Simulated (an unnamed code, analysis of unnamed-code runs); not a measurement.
# V_Br (site 2) in monolayer HgBr2: energy, spin and levels, part 3 of 3

We look for the structure, spin, formation energy and gap states of neutral V_Br (site 2) in monolayer HgBr2. Model: a cell of 36 host atoms with 1 Br taken out.

unnamed code; plane-wave PAW DFT, PBEsol and LDA; supercells relaxed in a periodic cell with vacuum, the primitive cell and the final single points with the Coulomb interaction cut along the normal.

So far, gap on the k-mesh (eV): step 4 (band edges against the vacuum level) 2.13.

### Step 6. Energies and states on the vacuum scale

Level of this step: plane-wave PAW DFT, PBEsol, Coulomb cut-off along the normal; single point of a defect in a monolayer on the structure relaxed with PBEsol (unnamed code).

Single points with the cut-off give energies without the images along the normal, and levels against the vacuum; the images in the plane remain.

The cell differs from the one that the last finished run ended in (c 17.000 → 33.000 Å).

Input file q0_M1.point.pbesol/input.yaml:

```yaml
crystal:
  lattice:
    - [13.9656207, 0.0, 0.0]
    - [-6.98281035, 12.09458231, 0.0]
    - [0.0, 0.0, 33.0]
  atoms:
    - { symbol: Hg, position: [0.00281123, 0.00252575, 0.49871763] }
    - { symbol: Hg, position: [0.33331514, 0.16741272, 0.49712117] }
[... 6 atom lines left out ...]
    - { symbol: Br, position: [0.50345135, 0.33737458, 0.54652911] }
[... 11 atom lines left out ...]
    - { symbol: Hg, position: [0.6661303, 0.3149799, 0.50636814] }
[... 5 atom lines left out ...]
    - { symbol: Hg, position: [0.48329326, 0.50051882, 0.51042804] }
    - { symbol: Hg, position: [0.84993013, 0.68429745, 0.50821491] }
[... 2 atom lines left out ...]
    - { symbol: Br, position: [0.50307702, 0.65742878, 0.45459951] }
[... 1 atom line left out ...]
    - { symbol: Br, position: [0.8272424, 0.50004171, 0.54463314] }
[... 1 atom line left out ...]
    - { symbol: Br, position: [1.01944022, 0.85168632, 0.55060544] }
  periodic: [true, true, false]
basis:
  ecutwfc: 420
  xc_grid: 2
hamiltonian:
  xc: pbesol
kpoints:
  mp_grid: { grid: [1, 1, 1] }
magnetization:
  spin_polarized: true
  initial_magnetization: 1
  spin_locking: { lock_magnetization: hard }
scf:
  occupations: { method: fixed }
  max_iter: 100
output:
  forces: true
  eigenvalues: true
  eigenstates: { localisation: true }
  populations: true
  band_densities: [{ bands: [v1, v1] }, { bands: [c1, c1] }]
  dos: { e_range: [-4, 4], de: 0.05, method: smearing }
  write_density: true
  write_potential: true
  volumetric_format: npy
checkpoint:
  write: "../q0_M1.point.pbesol.run"
  compress: false
  write_wavefunctions: false
  write_every: 100000
```

Run with:

```console
$ dft run input.yaml --threads 8 --pin off --max-ram 13189MiB --backend cpu --events-out ev --progress --plain --runs-dir out
```

Numbers of over 12 decimals in the logs are rounded to 6 here.

The log of the run:

```text
[...]
Crystal: 35 atoms, lattice volume = 5573.976 Å³
Basis set: ecut = 420 eV, 109077 PW (Γ), exchange–correlation on 192×192×450 points (8 copies of the dense FFT grid, shifted against one another)
Bands: 242, of which v1, the nominal top of the filled ones, is band 201 counted from 1 (200 counted from 0)
Symmetry: 1 space group operations
[...]
k-points: 1
[...]
Starting moments: Σ|m| = 1 μB on 35 of 35 sites
[...]
SCF iter   1: F=—  HF=-226974.047871 eV  |F-HF|=—  |Δ(HF+E_count)|=         —  Δρ=6.00e-3 (↑5.97e-3 ↓6.00e-3)  dr2=1.84e1  dr2_m=7.66e-3  M=1.000 μB ∫|m|=1.003 μB  β_m=0.30  ethr=3.10e-3  ⟨swp⟩=8.0  Hψ=2060  notcnv=0  defer=74
[...]
SCF iter  14: F=-226968.523761 eV  HF=-226968.523761 eV  |F-HF|=1.16e-10  |Δ(HF+E_count)|=   1.46e-9  Δρ=3.92e-8 (↑3.92e-8 ↓3.73e-8)  dr2=1.37e-10  dr2_m=5.53e-11  M=1.000 μB ∫|m|=1.060 μB  ethr=1.00e-12  ⟨swp⟩=8.5  Hψ=2703  notcnv=0
SCF 1 converged in 14 iterations: F = -226968.523761 eV  dr2 = 1.37e-10
[...]
WARN: The output density's exchange-correlation potential varies sharply where the density is thin. Do not read a vacuum level from v_tot or v_xc, or from such a field of the output density. [...]
SCF converged after 14 iterations
[...]
Magnetization: 1.0000 μB (201.0000 up, 200.0000 down)
Absolute magnetization: 1.0608 μB (∫|ρ↑−ρ↓|, with the PAW one-centre terms)
[...]
Per-site moments (μB) at R_I (Å): [(0.014229, 1.151055), (0.0065179, 1.139806), (0.011428, 1.142803), [... 32 left out ...]
Free energy (F): -226968.523761 eV
[...]
Internal energy: -226968.523761 eV  (E = F + TS)
E sigma→0 (E₀):  -226968.523761 eV
Fermi energy:    -4.908196 (↑ -4.908196, ↓ -6.892104) eV
[...]
--- Forces (eV/Å), atoms counted from 1 ---
  atom   1  Hg    -0.00366678    -0.00377422     0.00220699
  atom   2  Hg     0.00603027    -0.00053858     0.00550585
  [... 6 atoms left out ...]
  atom   9  Br     0.00299167     0.00144197    -0.00005209
  [... 4 atoms left out ...]
  atom  14  Br     0.01031542    -0.01432343    -0.00726566
  [... 6 atoms left out ...]
  atom  21  Hg    -0.00495813     0.00127325     0.01567985
  [... 1 atom left out ...]
  atom  23  Br    -0.00532615     0.00189042    -0.00228367
  [... 1 atom left out ...]
  atom  25  Br     0.00629228     0.01248857    -0.00926557
  [... 1 atom left out ...]
  atom  27  Hg     0.00981093     0.00972912     0.00737062
  atom  28  Hg    -0.00498612    -0.00156543     0.01286044
  [... 2 atoms left out ...]
  atom  31  Br    -0.00560695     0.00024938    -0.00032356
  [... 1 atom left out ...]
  atom  33  Br    -0.00147383     0.00213964    -0.00944282
  atom  34  Br     0.00176455     0.00108978     0.00281647
  [... 1 atom left out ...]
  max |Σ_I F_I| component: 4.59e-7 eV/Å
--- Band table (eV) ---
[...]
° read free of the cell's end (the report's vacuum.weakly_bound_levels)
--- Löwdin populations: 35 sites ---
  site symbol       q [e]    m [muB]
     0     Hg     18.9447     0.0311
     1     Hg     18.9265     0.0151
  [... 6 atoms left out ...]
     8     Br      7.4303     0.0373
  [... 4 atoms left out ...]
    13     Br      7.4454     0.0211
  [... 6 atoms left out ...]
    20     Hg     19.0262     0.1203
  [... 1 atom left out ...]
    22     Br      7.4396     0.0296
  [... 1 atom left out ...]
    24     Br      7.4421     0.0263
  [... 1 atom left out ...]
    26     Hg     18.9909     0.0831
    27     Hg     19.0032     0.0957
  [... 2 atoms left out ...]
    30     Br      7.4373     0.0219
  [... 1 atom left out ...]
    32     Br      7.4231     0.0412
    33     Br      7.4364     0.0253
  [... 1 atom left out ...]
  spilling = 0.006087 (of n_electrons = 401.000000)
--- Band densities, each state counted as filled ---
  window                                       electrons  max residual (eV)  cut levels
  bands: [v1, v1]                    1.000000 + 1.000000             2.5e-4           0
  bands: [c1, c1]                    1.000000 + 1.000000             2.5e-4           0
```

Run time: 2.6 min. Hardware: 8 threads of Arm Neoverse N1, shared host; peak memory 7.4 GiB; 20 min of CPU time.

With the cut-off the largest force on the relaxed structure is 0.020 eV/Å, so the structure stays at rest.

From eigenstates.tsv, first k-point; energies on the run's zero. The participation number counts the atoms that a state is spread over, of 35; bands count from 0.

```tsv
spin	band	energy (eV)	occupation	participation	largest share on	share
down	194	-7.150	1.00	23.7	Br7	0.08
down	195	-7.048	1.00	20.8	Br22	0.10
down	196	-7.041	1.00	21.6	Br16	0.09
down	197	-6.988	1.00	22.2	Br25	0.06
down	198	-6.907	1.00	26.6	Br33	0.06
down	199	-6.892	1.00	23.7	Br30	0.08
down	200	-4.853	0.00	26.6	Hg21	0.08
down	201	-4.523	0.00	17.6	Hg10	0.12
down	202	-4.457	0.00	24.2	Hg1	0.09
down	203	-4.456	0.00	21.4	Hg12	0.10
down	204	-4.199	0.00	28.5	Hg21	0.07
up	195	-7.057	1.00	20.6	Br22	0.10
up	196	-7.050	1.00	21.0	Br16	0.10
up	197	-6.999	1.00	22.8	Br25	0.06
up	198	-6.919	1.00	26.7	Br33	0.06
up	199	-6.902	1.00	23.6	Br30	0.08
up	200	-4.908	1.00	24.7	Hg21	0.09
up	201	-4.541	0.00	17.8	Hg10	0.12
up	202	-4.484	0.00	23.9	Hg1	0.08
up	203	-4.479	0.00	21.0	Hg12	0.10
up	204	-4.231	0.00	28.3	Hg11	0.06
up	205	-4.071	0.00	16.0	Hg21	0.15
```

Under PBEsol at the zone centre alone, the highest filled state is spin up, spread over 25 of 35 atoms, and the lowest empty one, 0.06 eV above it, is spin down, spread over 27 of 35 atoms.

Löwdin populations of the atoms near the centre, and their excess over far atoms of the same element, which can also hold differences between inequivalent host sites (the log counts sites from 0):

```tsv
atom	distance from the centre (Å)	electrons	excess
Hg21	3.13	19.026	0.086
Hg28	3.16	19.003	0.063
Hg27	3.20	18.991	0.050
Br33	3.78	7.423	-0.015
Br9	3.85	7.430	-0.008
Br31	3.88	7.437	-0.001
Br34	3.91	7.436	-0.002
Br30	3.94	7.442	0.003
```

The largest moments in the atoms' spheres: Hg21 0.05, Hg28 0.04, Hg27 0.03, Br33 0.03, Br9 0.03, Br30 0.03 μB.

Spin density in the ca plane at fractional y = 0.500, through the centre, with atoms of Br and Hg within 0.45 Å of it.

Ten even steps from '0' (-0.03 × 1e-2 e/Å³) to '9' (3.61 × 1e-2 e/Å³), each cell a mean:
```
00000000000000000000000000000000000000000000
00000000000000000000000000000000000000000000
00000000000000000000000000000000110000000000
00000000000000000000000000004511210000000000
00000000000000000000000000005950000000000000
00000000000000000000000000001331000000000000
00000000000000000000000000000000000000000000
00000000000000000000000000000000000000000000
00000000000000000000000000000000000000000000
00000000000000000000000000110000000000000000
00000000000000000000000011222110000000000000
00000000000000000000000011021011000000000000
00000000000000000000000000054001000000000000
00000000000000000000000001100000000000000000
00000000000000000000000000000000000000000000
00000000000000000000000000000342000000000000
00000000000000000000000000001330010000000000
00000000000000000000000000000000010000000000
00000000000000000000000000000000000000000000
00000000000000000000000220000000000000000000
00000000000000000000000110000000000000000000
00000000000000000000000000000000000000000000
00000000000000000000000000000000000000000000
00000000000000000000000000100000000000000000
```
Columns run along c (16.0 Å, from fractional 0.21 to 0.69 of the cell), rows up along a (14.0 Å). Atoms in or near the plane, at fractional coordinates: Br at (0.45, 0.17), Hg at (0.50, 0.00), Br at (0.55, 0.31), Hg at (0.51, 0.48), Br at (0.54, 0.83).

Valence density in the ca plane at fractional y = 0.500, through the centre, with atoms of Br and Hg within 0.45 Å of it. It is the smooth field of the valence electrons, not physical close to the nuclei.

Ten steps, logarithmic in the rise over the least value, from '0' (0 e/Å³) to '9' (14 e/Å³), each cell a mean:
```
00000000000000000000001268986310000000000000
00000000000000000000000124543211100000000000
00000000000000000000000001112344321000000000
00000000000000000000000000023433431000000000
00000000000000000000000000023433431000000000
00000000000000000000000000012333321000000000
00000000000000000000000000000111100000000000
00000000000000000000000000000000000000000000
00000000000000000000000000000000000000000000
00000000000000000000000000011000000000000000
00000000000000000000000001344311000000000000
00000000000000000000000024798741000000000000
00000000000000000000000125899841000000000000
00000000000000000000000013576531100000000000
00000000000000000000000001122233321000000000
00000000000000000000000000012444442100000000
00000000000000000000000000012442343100000000
00000000000000000000112111012344432000000000
00000000000000000002344432100112210000000000
00000000000000000013442442100000000000000000
00000000000000000012444442100000000000000000
00000000000000000001233322211000000000000000
00000000000000000000011236664210000000000000
00000000000000000000001369996310000000000000
```
Columns run along c (16.0 Å, from fractional 0.21 to 0.69 of the cell), rows up along a (14.0 Å). Atoms in or near the plane, at fractional coordinates: Br at (0.45, 0.17), Hg at (0.50, 0.00), Br at (0.55, 0.31), Hg at (0.51, 0.48), Br at (0.54, 0.83).

Electrostatic potential energy in the ca plane at fractional y = 0.500, through the centre, with atoms of Br and Hg within 0.45 Å of it. With pseudopotentials it is smooth inside the atoms' cores, unlike the true potential.

Ten even steps from '0' (-50 eV) to '9' (0 eV), each cell a mean:
```
99999999999999999999999730003799999999999999
99999999999999999999999986568899999999999999
99999999999999999999999999998755799999999999
99999999999999999999999999996100079999999999
99999999999999999999999999996100079999999999
99999999999999999999999999998755799999999999
99999999999999999999999999999999999999999999
99999999999999999999999999999999999999999999
99999999999999999999999999999999999999999999
99999999999999999999999999999999999999999999
99999999999999999999999998766789999999999999
99999999999999999999999985100268999999999999
99999999999999999999999984000058999999999999
99999999999999999999999997422589999999999999
99999999999999999999999999888877789999999999
99999999999999999999999999998510048999999999
99999999999999999999999999998300017999999999
99999999999999999999999999999742369999999999
99999999999999999999732479999999999999999999
99999999999999999998200038999999999999999999
99999999999999999998400058999999999999999999
99999999999999999999977788889999999999999999
99999999999999999999999864236899999999999999
99999999999999999999999720002799999999999999
```
Columns run along c (16.0 Å, from fractional 0.21 to 0.69 of the cell; values clipped at the 3rd and 97th percentile), rows up along a (14.0 Å). Atoms in or near the plane, at fractional coordinates: Br at (0.45, 0.17), Hg at (0.50, 0.00), Br at (0.55, 0.31), Hg at (0.51, 0.48), Br at (0.54, 0.83).

Formation energy from total energies, with Br (solid Br2 (Cmce)) as references:

```tsv
total moment (μB)	formation energy (eV)
1	1.80
```

At the limits that the elements set: 1.80 eV (Br-rich) and 1.17 eV (Hg-rich); other compounds of these elements are not counted.

### Step 7. The same structures under LDA

LDA on the structures relaxed with PBEsol shows how much of the energy belongs to the functional at a fixed structure; lattice and atoms are not at rest under it.

q0_M1.point.lda/input.yaml, as its differences from q0_M1.point.pbesol/input.yaml of step 6:

```diff
@@ -26,3 +26,3 @@
 hamiltonian:
-  xc: pbesol
+  xc: lda
 kpoints:
@@ -39,11 +39,4 @@
   eigenvalues: true
-  eigenstates: { localisation: true }
-  populations: true
-  band_densities: [{ bands: [v1, v1] }, { bands: [c1, c1] }]
-  dos: { e_range: [-4, 4], de: 0.05, method: smearing }
-  write_density: true
-  write_potential: true
-  volumetric_format: npy
 checkpoint:
-  write: "../q0_M1.point.pbesol.run"
+  write: "../q0_M1.point.lda.run"
   compress: false
```

The log of the run:

```text
[...]
Crystal: 35 atoms, lattice volume = 5573.976 Å³
Basis set: ecut = 420 eV, 109077 PW (Γ), exchange–correlation on 192×192×450 points (8 copies of the dense FFT grid, shifted against one another)
Bands: 242, of which v1, the nominal top of the filled ones, is band 201 counted from 1 (200 counted from 0)
Symmetry: 1 space group operations
[...]
k-points: 1
[...]
Starting moments: Σ|m| = 1 μB on 35 of 35 sites
[...]
SCF iter   1: F=—  HF=-224244.917936 eV  |F-HF|=—  |Δ(HF+E_count)|=         —  Δρ=6.01e-3 (↑6.00e-3 ↓6.01e-3)  dr2=1.87e1  dr2_m=7.53e-3  M=1.000 μB ∫|m|=1.003 μB  β_m=0.30  ethr=3.10e-3  ⟨swp⟩=6.0  Hψ=2072  notcnv=0  defer=74
[...]
[... 6 atoms left out ...]
  atom   9  Br     0.00660180     0.01981545    -0.21248654
  [... 4 atoms left out ...]
  atom  14  Br     0.02761997    -0.00383069     0.22823337
  [... 6 atoms left out ...]
  atom  21  Hg     0.02411922    -0.05105181     0.04870475
  [... 1 atom left out ...]
  atom  23  Br     0.00682199    -0.00340226     0.23788882
  [... 1 atom left out ...]
  atom  25  Br     0.01203539     0.00367692     0.22882449
  [... 1 atom left out ...]
  atom  27  Hg    -0.04626197     0.01198342     0.03455689
  atom  28  Hg     0.02089044     0.05037773     0.04287853
  [... 2 atoms left out ...]
  atom  31  Br    -0.02053226     0.00108884     0.23483420
  [... 1 atom left out ...]
  atom  33  Br    -0.02283240     0.00285831    -0.21855212
  atom  34  Br     0.01407798     0.00814881     0.23994308
  [... 1 atom left out ...]
  max |Σ_I F_I| component: 1.40e-4 eV/Å
--- Band table (eV) ---
[...]
° read free of the cell's end (the report's vacuum.weakly_bound_levels)
  °? not known for the slab's own: over its row's bound_up_to_ev there, or no deeper under its free states than its continued_xc_part_ev in size
[key lines of the parts left out:]
SCF converged after 15 iterations
Magnetization: 1.0000 μB (201.0000 up, 200.0000 down)
Free energy (F): -224239.042198 eV
Fermi energy:    -5.200445 (↑ -5.200445, ↓ -7.078696) eV
```

Run time: 1.7 min. Hardware: 8 threads; peak memory 6.8 GiB; 13 min of CPU time.

Formation energy from total energies, with Br (solid Br2 (Cmce)) as references:

```tsv
total moment (μB)	formation energy (eV)
1	1.80
```

At the limits that the elements set: 1.80 eV (Br-rich) and 1.25 eV (Hg-rich); other compounds of these elements are not counted.

Against PBEsol the formation energy goes from 1.80 to 1.80 eV.

### Step 8. Summary of results

```yaml
valence_top_of_the_perfect_sheet_below_vacuum: 6.86 eV
gap_of_the_perfect_sheet_pbesol: 2.13 eV
largest_displacement_common_shift_taken_out: 0.43 Å
atoms_nearest_to_the_centre: Hg 3.13, Hg 3.16, Hg 3.20, Br 3.78, Br 3.85, Br 3.88, Br 3.91, Br 3.94 Å
formation_energy_elements_as_references_pbesol: 1.80 eV
formation_energy_elements_as_references_lda: 1.80 eV
moment_of_the_lowest_state_among_those_obtained: 1 μB
levels_over_0p1_ev_inside_the_gap_on_about_a_quarter_of_the_atoms_or_fewer: 0
further_levels_over_0p1_ev_inside_the_gap_spread_wider: 2
```

**Reading.** Under PBEsol the neutral defect costs 1.80 eV against the perfect sheet and the elements' reference phases, with the moment held at 1 μB, the only one obtained. At the first k-point no level inside the gap and clear of its edges is confined to about a quarter of the atoms or fewer. 2 more levels lie inside the gap, spread over more atoms. At the first k-point spread-out states at the conduction bottom hold 1.0 electrons: the defect gives electrons to the sheet's band, as a shallow donor does. The held moment may then belong to band states. The energy depends on the cell's size and k-points through band filling. Across PBEsol and LDA the formation energy spans 0.00 eV on one structure. Limits: the images lie 14.0 Å apart in the plane; semilocal functionals make the gap too small and spread bound carriers; Kohn–Sham levels are not transition levels, and excitons, strong in sheets, are left out; spin–orbit coupling, which matters for the heavy atoms here, is left out; a free-standing sheet, no substrate.

[Logs are printed without paths, hosts, clocks, repeated set-up lines and the standing remarks that a program may print on its own settings, such as how far it seeks lower states.]

[Hosts, paths, dates, database ids (printed as entryN), source tags and the programs' standing remarks are cut or masked in the printed files.]

[Maps of the electrostatic potential energy from the unnamed code leave out the sawtooth potential of an applied field or a dipole correction, so their vacuum need not be flat.]
